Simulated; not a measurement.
# TaP (I4_1md): electron–phonon coupling and resistivity, part 2 of 4

Question: is the lattice of TaP (I4_1md) stable, and if so, what are its coupling constant and resistivity?

DFT PBEsol, scalar-relativistic, plane waves, PAW; PAW set soft_1.

So far. Step 2 (Relaxation): The largest force is now 8.0e-4 eV/Å and the largest stress component 0.013 GPa. The relaxed cell has a = 3.309, c = 11.284 Å (conventional setting).

## 3. Relaxing tightly for phonons

Residual forces and stress shift phonon frequencies, so the cell is relaxed again, with tight thresholds and the mesh and smearing of this input.

Contents of input.yaml:

```yaml
crystal:
  lattice:
    - [-1.6547015102, 1.6547015102, 5.642053324]
    - [1.6547015102, -1.6547015102, 5.642053324]
    - [1.6547015102, 1.6547015102, -5.642053324]
  atoms:
    - { symbol: Ta, position: [0.7493812465, 0.2493812465, 0.5] }
    - { symbol: Ta, position: [0.9993812465, 0.9993812465, 0.0] }
    - { symbol: P, position: [0.1666207435, 0.6666207435, 0.5] }
    - { symbol: P, position: [0.4166207435, 0.4166207435, 0.0] }
kpoints:
  mp_grid: { grid: [12, 12, 12] }
hamiltonian:
  xc: pbesol
  pseudopotentials: { kind: paw, paw: { folder: soft_1 }, xc_functional: pbe }
scf:
  occupations: { method: methfessel_paxton, width: 0.2 }
output:
  forces: true
  stress: true
  eigenvalues: true
  write_density: true
  write_potential: true
  elf: true
  volumetric_format: npy
relax:
  adjacent_minimum: "off"
  f_tol: 0.001
  max_steps: 60
  cell: { stress_tol: 0.01 }
```

Launch:

```sh
$ dft run input.yaml --threads 4 --pin off --max-ram 12288MiB --backend cpu --events-out ev --progress --plain --runs-dir out
```

Numbers of over 12 decimals in the logs are rounded to 6 here.

Output:

```text
[the first part of the log is left out]
  E_aug_tail   = 0.000195  (compensation charges beyond the density's cutoff)
  E_ewald      = -2970.917483
  E_core_change = 0.519618  (= ΣΔE_core)
  E_smearing   = 0.001102  (= −TS)
  E_closure    = -0.000000  (closes the sum)
  Σ components = -21099.030452   (vs F -21099.030452, Δ=0.00e0)
--- Forces (eV/Å), atoms counted from 1 ---
  atom   1  Ta     0.00000000    -0.00000000     0.00053027
  atom   2  Ta    -0.00000000     0.00000000     0.00053027
  atom   3  P      0.00000000     0.00000000    -0.00053029
  atom   4  P     -0.00000000     0.00000000    -0.00053029
  max |Σ_I F_I| component: 4.99e-8 eV/Å
--- Stress (GPa, compression-positive) ---
        0.000832       0.000000      -0.000000
        0.000000       0.000832      -0.000000
       -0.000000      -0.000000      -0.001710
  P = ⅓ Tr σ = -0.0000 GPa (-0.000 kbar)
--- Band table (eV; the first three rows and the last of 163) ---
[...]
--- Relaxed structure (3 steps of the walk, 2 accepted, 1 SCFs on fresh bases) ---
[...]
cell:  # Å, volume = 61.7876 Å³
    - [-1.654847, 1.654847, 5.640599]
    - [1.654847, -1.654847, 5.640599]
    - [1.654847, 1.654847, -5.640599]
  atoms:
    - { symbol: Ta, position: [0.749374, 0.249374, 0.5] }
    - { symbol: Ta, position: [0.999374, 0.999374, 0] }
    - { symbol: P, position: [0.166628, 0.666628, 0.5] }
    - { symbol: P, position: [0.416628, 0.416628, 0] }
```

Elapsed: 29 s, on 4 threads of Arm Neoverse V1, shared host; peak memory 0.56 GiB.

Little changed from the start: no atom moved by 0.005 Å and no cell edge by 0.1 %.

This step gave:

```
pressure : -1.52e-5 GPa
```

ELF in the ac plane of the conventional cell at fractional y = 0.000, with atoms of Ta and P within 0.2 Å of it. It is the smooth field of the valence electrons, not physical close to the nuclei.

Ten even steps from '_' (0.04) to '@' (0.80), each cell a mean:
```
----**%%%%##**++**%%%%##++--
::==##@@%%==____..++@@%%**--
::--**%%%%++::::--##@@%%++--
::::--++%%@@@@@@@@@@##++--::
####**==--++##%%##++--==**##
::**%%##--::--==--::==##%%++
++##%%**::..::--::..--##%%**
****==::..::::::::....--++**
----------::::::::----------
****++----::::::::::--==++**
++==::::==########**==::--++
==--::==##%%++--**%%##--::--
----..--##%%**++##%%**::::--
--::....::++******==::..::::
........::--------::::......
____..::--++****++==--..____
....::::--==++++++==--::....
**********++======++********
++**@@@@@@**====++##@@@@%%**
__..**@@@@**==--==##@@%%==__
..::**%%##==::..::++####==::
@@%%%%##==::______::++##%%%%
%%##**==::..........--==**##
========++++******++++======
```
Columns run along a (3.3 Å), rows up along c (11.3 Å), edges of the conventional cell, whose origin can differ from the input's. Atoms in or near the plane, at fractional coordinates: Ta at (0.50, 0.50), Ta at (0.00, 0.75), P at (0.50, 0.92), P at (0.00, 0.17).

Valence density in the ac plane of the conventional cell at fractional y = 0.000, with atoms of Ta and P within 0.2 Å of it. It is the smooth field of the valence electrons, not physical close to the nuclei.

Ten even steps from '_' (0.1 e/Å³) to '@' (4.5 e/Å³), each cell a mean:
```
________............________
______......______....______
______......______....______
________..............______
**++--..____________..::==**
%%@@%%==..__________..++@@@@
@@@@##--..__________..==%%@@
==--..________________..::--
____________________________
____________________________
________..==****++--..______
______..++@@@@%%@@%%==..____
______..==%%@@@@@@##--..____
________..::--==--..________
____________________________
____________________________
____________________________
____________________________
........______________......
____....____________......__
____....______________....__
....____________________....
____________________________
____________________________
```
Columns run along a (3.3 Å), rows up along c (11.3 Å), edges of the conventional cell, whose origin can differ from the input's. Atoms in or near the plane, at fractional coordinates: Ta at (0.50, 0.50), Ta at (0.00, 0.75), P at (0.50, 0.92), P at (0.00, 0.17).

Electrostatic potential energy in the ac plane of the conventional cell at fractional y = 0.000, with atoms of Ta and P within 0.2 Å of it. With pseudopotentials it is smooth inside the atoms' cores, unlike the true potential.

Ten even steps from '_' (-46 eV) to '@' (19 eV), each cell a mean:
```
@@@@@@%%##++==--==**%%@@@@@@
@@@@@@##==::......::++%%@@@@
@@@@@@%%++::::::::--**%%@@@@
##%%%%%%%%##******##%%%%%%##
::--++**%%%%@@@@@@%%##**==--
____..==##%%@@@@@@%%**--..__
____::++##%%@@@@@@%%**==..__
==++**##%%@@@@@@@@@@%%##**++
%%%%@@@@@@@@@@@@@@@@@@@@@@%%
@@@@@@@@%%%%####%%%%@@@@@@@@
@@@@@@%%**==--::--++##%%@@@@
@@@@%%**--..______..==##%%@@
@@@@%%**==..______::++##%%@@
@@@@@@%%##**++==++**##%%@@@@
@@@@@@@@@@@@%%%%%%@@@@@@@@@@
@@@@@@@@@@@@@@@@@@@@@@@@@@@@
@@@@@@@@@@@@@@@@@@@@@@@@@@@@
%%@@@@@@@@@@@@@@@@@@@@@@@@@@
--==**%%@@@@@@@@@@@@%%##++==
....::++%%@@@@@@@@@@##==::..
::::--**%%@@@@@@@@@@%%++::::
****##%%@@@@@@@@@@@@@@%%##**
@@@@@@@@@@@@@@@@@@@@@@@@@@@@
@@@@@@@@@@@@%%%%@@@@@@@@@@@@
```
Columns run along a (3.3 Å; values clipped at the 3rd and 97th percentile), rows up along c (11.3 Å), edges of the conventional cell, whose origin can differ from the input's. Atoms in or near the plane, at fractional coordinates: Ta at (0.50, 0.50), Ta at (0.00, 0.75), P at (0.50, 0.92), P at (0.00, 0.17).

The largest force is now 5.3e-4 eV/Å and the largest stress component 0.0017 GPa, small enough for phonons.

## 4. Lattice stability: q 2×2×2, k 6×6×6

Couplings are defined for a stable lattice alone, so phonons come first.

Contents of input.yaml:

```yaml
crystal:
  lattice:
    - [-1.6548473647, 1.6548473647, 5.6405993371]
    - [1.6548473647, -1.6548473647, 5.6405993371]
    - [1.6548473647, 1.6548473647, -5.6405993371]
  atoms:
    - { symbol: Ta, position: [0.749374487, 0.249374487, 0.5] }
    - { symbol: Ta, position: [0.999374487, 0.999374487, 0.0] }
    - { symbol: P, position: [0.166627503, 0.666627503, 0.5] }
    - { symbol: P, position: [0.416627503, 0.416627503, 0.0] }
kpoints:
  mp_grid: { grid: [6, 6, 6] }
hamiltonian:
  xc: pbesol
  pseudopotentials: { kind: paw, paw: { folder: soft_1 }, xc_functional: pbe }
scf:
  occupations: { method: methfessel_paxton, width: 0.2 }
output:
  eigenvalues: true
phonons:
  method: dfpt
  qmesh: [2, 2, 2]
  temperatures: { t_max: 1000, t_step: 50 }
  qpath:
    path:
      - [[0.0, 0.0, 0.0], [0.0, 0.0, 0.5], [0.25, 0.25, 0.25], [0.0, 0.5, 0.0], [0.0, 0.0, 0.0], [0.5, 0.5, -0.5], [0.27151817, 0.72848183, -0.27151817]]
      - [[-0.27151817, 0.27151817, 0.27151817], [0.0, 0.0, 0.0]]
      - [[0.0, 0.0, 0.5], [-0.04303635, 0.04303635, 0.5]]
      - [[0.5, 0.5, -0.04303635], [0.5, 0.5, -0.5]]
    npoints: 10
```

Output:

```text
Warning: phonons: the dynamical matrix that this run interpolates holds no multipole term above the dipole-dipole one, and a site of this crystal is no centre of inversion, so its interpolated transverse optical and acoustic branches and sound speeds can stay off near Gamma, and the density of states and the thermodynamics with them. What a run solves at a wave vector of phonons.qpoints, Gamma apart, where the deck admits one, is free of this, and under fd what a larger phonons.supercell samples
[...]
Crystal: 4 atoms, lattice volume = 61.788 Å³
Basis set: ecut = 420 eV, 1215 PW (Γ), exchange–correlation on 96×96×96 points (8 copies of the dense FFT grid, shifted against one another)
Bands: 22, of which v1, the nominal top of the filled ones, is band 18 counted from 1 (17 counted from 0)
Symmetry: 8 space group operations
k-points: 30 of 216 (time reversal used)
[...]
SCF iter   1: F=—  HF=-21099.164689 eV  |F-HF|=—  |Δ(HF+E_count)|=         —  Δρ=3.37e-2  dr2=5.07e-1  ethr=3.10e-3  ⟨swp⟩=5.2  Hψ=3170  notcnv=0
[...]
SCF iter   9: F=-21099.002948 eV  HF=-21099.002948 eV  |F-HF|=3.64e-12  |Δ(HF+E_count)|=  7.28e-12  S|Δr|=    0.00e0  Δρ=6.13e-8  dr2=1.35e-12  ethr=1.00e-12  ⟨swp⟩=5.6  Hψ=3019  notcnv=0
SCF 1 converged in 9 iterations: F = -21099.002948 eV  dr2 = 1.35e-12
[...]
SCF iter   1: F=—  HF=-21099.002966 eV  |F-HF|=—  |Δ(HF+E_count)|=         —  Δρ=1.92e-7  dr2=1.63e-11  ethr=2.61e-8  ⟨swp⟩=3.8  Hψ=5404  notcnv=0
eigensolver tolerance schedule: the retry pair's looser diagonalisation over-reported the residual by 574508.01 of it (diagonalisation noise at an unbounded share of the residual, at the tolerance the schedule requests for it); recorded, not acted on — ethr = c·dr2/N_el stays at c = 1.0e-1
[...]
SCF iter   2: F=—  HF=-21099.002948 eV  |F-HF|=—  |Δ(HF+E_count)|=   1.74e-5  S|Δr|=    0.00e0  Δρ=1.16e-7  dr2=6.91e-12  ethr=1.00e-12  ⟨swp⟩=2.8  Hψ=2738  notcnv=0
SCF iter   3: F=-21099.002948 eV  HF=-21099.002948 eV  |F-HF|=2.18e-11  |Δ(HF+E_count)|=    0.00e0  S|Δr|=    0.00e0  Δρ=7.61e-8  dr2=2.47e-12  ethr=1.00e-12  ⟨swp⟩=1.0  Hψ=1440  notcnv=0
SCF 2 converged in 3 iterations: F = -21099.002948 eV  dr2 = 2.47e-12
k-points: 68 of 216 (irreducible under 2 space group operations, time reversal used)
[...]
SCF iter   6: F=-21099.003706 eV  HF=-21099.003706 eV  |F-HF|=2.91e-11  |Δ(HF+E_count)|=  8.77e-10  Δρ=5.08e-7  dr2=7.00e-11  ethr=1.00e-12  ⟨swp⟩=4.3  Hψ=6286  notcnv=0
SCF 3 converged in 6 iterations: F = -21099.003706 eV  dr2 = 7.00e-11
NSCF: frozen V_eff on 68 k-points
[...]
DFPT response loops at q = (0, 0, 0) (fractional): preconditioner auto → Kerker (q_TF=auto, 2.493 Å⁻¹) (partly filled bands, converged f_vac=0.000); β = 1.00, the filter's whole step (`scf.mixing.beta` (0.50) is not read by the response loops under this deck's `scf.mixing.preconditioner`; to damp them name `kerker` or `kerker_dos`, under which they read `scf.mixing.beta`, and type it under 1.00, their step now; both keys bind the ground state too); Broyden in place of MSR1
[...]
SCF converged after 9 iterations
Stability not checked: this state was not tested for a lower state beside it, because cold or Methfessel-Paxton smearing, or corrected tetrahedra, fill the levels in a way that the test cannot read (fill_not_monotonic; see scf.lower_state_search)
Free energy (F): -21099.002948 eV
[...]
Internal energy: -21099.003865 eV  (E = F + TS)
E sigma→0 (E₀):  -21099.003177 eV
Entropy (-TS):   0.000917 eV (0.229 meV/atom)
Fermi energy:    16.106895 eV
Step filling:    the computed levels leave a gap of 0.1334 eV = 0.7 smearing widths at the electron count; against every level under it full and every level over it empty, smearing changes F+E_penalty+E_count by +0.769 meV and its σ→0 estimate by +0.540 meV
[...]
--- Band table (eV; the first three rows and the last of 30) ---
  k-point 0: bands = [... 14 lower, 13.6087, 14.1531, 14.5361, 14.5361, 17.1935, 18.1914, 18.8080, 19.4385]
  k-point 1: bands = [... 14 lower, 12.9714, 14.2455, 15.0941, 15.2330, 16.5190, 16.5953, 18.5454, 19.6014]
  k-point 2: bands = [... 14 lower, 12.2431, 13.2719, 15.0191, 15.4302, 17.2737, 18.4725, 18.5177, 20.2701]
  k-point 29: bands = [... 14 lower, 13.1239, 13.1239, 15.2905, 15.2905, 17.6520, 17.6520, 19.0430, 19.0430]
--- Phonons (Γ-DFPT): 6 representative perturbations + reference (Σ response iterations 18) ---
  ASR residual: 2.254e-5 → 0.000e0 eV/Å²; symmetrization residual: 5.529e-6 eV/Å²
  ASR residual per site (eV/Å²): 2.25e-5 2.25e-5 1.11e-5 1.11e-5
  Γ frequencies (cm⁻¹): 0.00 0.00 0.00 141.65 141.65 184.79 333.39 333.39 361.43 361.43 372.23 406.85
--- Phonons (arbitrary-q DFPT): 4 irreducible q on the 2×2×2 mesh ---
  q = [0.0000, 0.0000, 0.0000] (star 1, of the zone-centre solve; hermiticity 6.10e-7, symmetrization 1.86e-14): -0.00 0.00 0.00 141.65 141.65 184.79 333.39 333.39 361.43 361.43 372.23 406.85
  q = [0.0000, 0.0000, -0.5000] (star 2, 6 solved perturbations on 68 of 216 k-point pairs; hermiticity 4.57e-7, symmetrization 7.34e-14): 127.73 127.73 143.12 143.12 158.51 158.51 357.09 357.09 380.01 380.01 414.63 414.63
[...]
sum rule: each row above includes the acoustic sum rule's correction from the zone centre's row sums; it moved no ω² by more than (0.31 cm⁻¹)²
  mesh force constants: q→R imaginary residual 1.12e-17; ASR residual 2.254e-5 → 0.000e0 eV/Å²; symmetrization residual 1.776e-14 eV/Å²
  interpolated dispersion: 94 rows × 12 modes
  density of states and harmonic sums: on the 20×20×26 q-mesh, interpolated from the force constants of a 2×2×2 supercell (no non-analytic term)
  largest difference from the sums on the solved wave vectors: F 7.16e-2 eV, S 1.04e-4 and C_V 3.23e-5 eV/K
  zero-point energy: 0.191251 eV/cell   skipped modes (ω ≤ 0): 3   left out of the sums: 2.40e-5 of the cell's modes: C_V's classical limit lies that fraction below 3 k_B per atom; for a crystal, a wire or a layer, F and S can be off by more, and a phonons.interpolated_qmesh denser along its periods is the remedy for the sampling
```

The job ended after 2.5 min (4 threads; peak memory 0.85 GiB).

In the SCF lines HF is the Harris–Foulkes energy and dr2 the Hartree energy of the density residual, in eV; the loop may stop once dr2 is under the threshold and the program's other checks hold. Hψ counts applications of the Hamiltonian.

This step gave:

* gap by band count: 0.1334 eV
* metallic on mesh: no
* gap on the k-mesh: 0.1334 eV
* direct gap on mesh: 0.1334 eV
* VBM k: 0.1667, -0.3333, 0.3333
* CBM k: 0.1667, -0.3333, 0.3333
* zero point energy: 0.1913 eV/cell
* share of imaginary modes in the plain interpolation between solved wavevectors: 0
* highest frequency, solved or plainly interpolated: 434.7 cm⁻¹
* Debye temperature (second moment): 526 K

Solved on the 2×2×2 mesh alone; all other wavevectors are interpolated. Phonon branches along the path, in cm⁻¹:

```csv
point,branch 1,branch 2,branch 3,branch 4,branch 9,branch 10,branch 11,branch 12
Γ,0,0,0,142,361,361,372,407
halfway,110,113,148,156,358,384,398,411
X,128,128,143,143,380,380,415,415
halfway,128,128,144,144,380,380,415,415
P,127,127,144,144,380,380,414,414
halfway,132,139,146,150,368,381,403,425
N,125,143,152,163,369,383,390,435
halfway,86,108,130,142,360,376,390,407
Γ,0,0,0,142,361,361,372,407
halfway,48,48,72,135,367,367,374,399
M,75,75,124,124,374,374,383,383
halfway,102,109,121,147,368,378,381,402
S,123,131,161,164,372,379,391,434
jump to S0,123,131,161,164,372,379,391,434
halfway,93,113,133,146,360,377,390,410
Γ,0,0,0,142,361,361,372,407
jump to X,128,128,143,143,380,380,415,415
halfway,128,128,144,144,380,380,415,415
R,128,128,144,144,379,379,415,415
jump to G,128,128,144,144,379,379,415,415
halfway,121,121,132,132,369,369,402,402
M,75,75,124,124,374,374,383,383
```

Lowest modes at the softest wavevector of the mesh. The modes at q = (0.500, 0.500, 0.500) (shares of kinetic energy by element, %):

```
mode  frequency (cm⁻¹)  Ta %  P %
   1              74.9    88   12
   2              74.9    88   12
   3             123.5    90   10
   4             123.5    90   10
   5             130.9    94    6
   6             130.9    94    6
```

Displacements in mode 1 (74.9 cm⁻¹), the largest set to 1, in the home cell:
```
Ta1  0.88  0.06  0.00
Ta2  1.00 -0.05  0.00
P3   0.93  0.05  0.00
P4  -0.79  0.06  0.00
```

Displacements in mode 3 (123.5 cm⁻¹), the largest set to 1, in the home cell:
```
Ta1 -1.00  0.00  0.00
Ta2  0.82  0.00  0.00
P3  -0.44  0.00  0.00
P4  -0.98  0.00  0.00
```

Among the solved wavevectors the lowest mode, translations apart, is 74.9 cm⁻¹, so these are real on this k mesh.

(Continued in part 3 of 4.)

[Logs are printed without paths, hosts, clocks, repeated set-up lines and the standing remarks that a program may print on its own settings, such as how far it seeks lower states.]

[Hosts, paths, dates, database ids (printed as entryN), source tags and the programs' standing remarks are cut or masked in the printed files.]
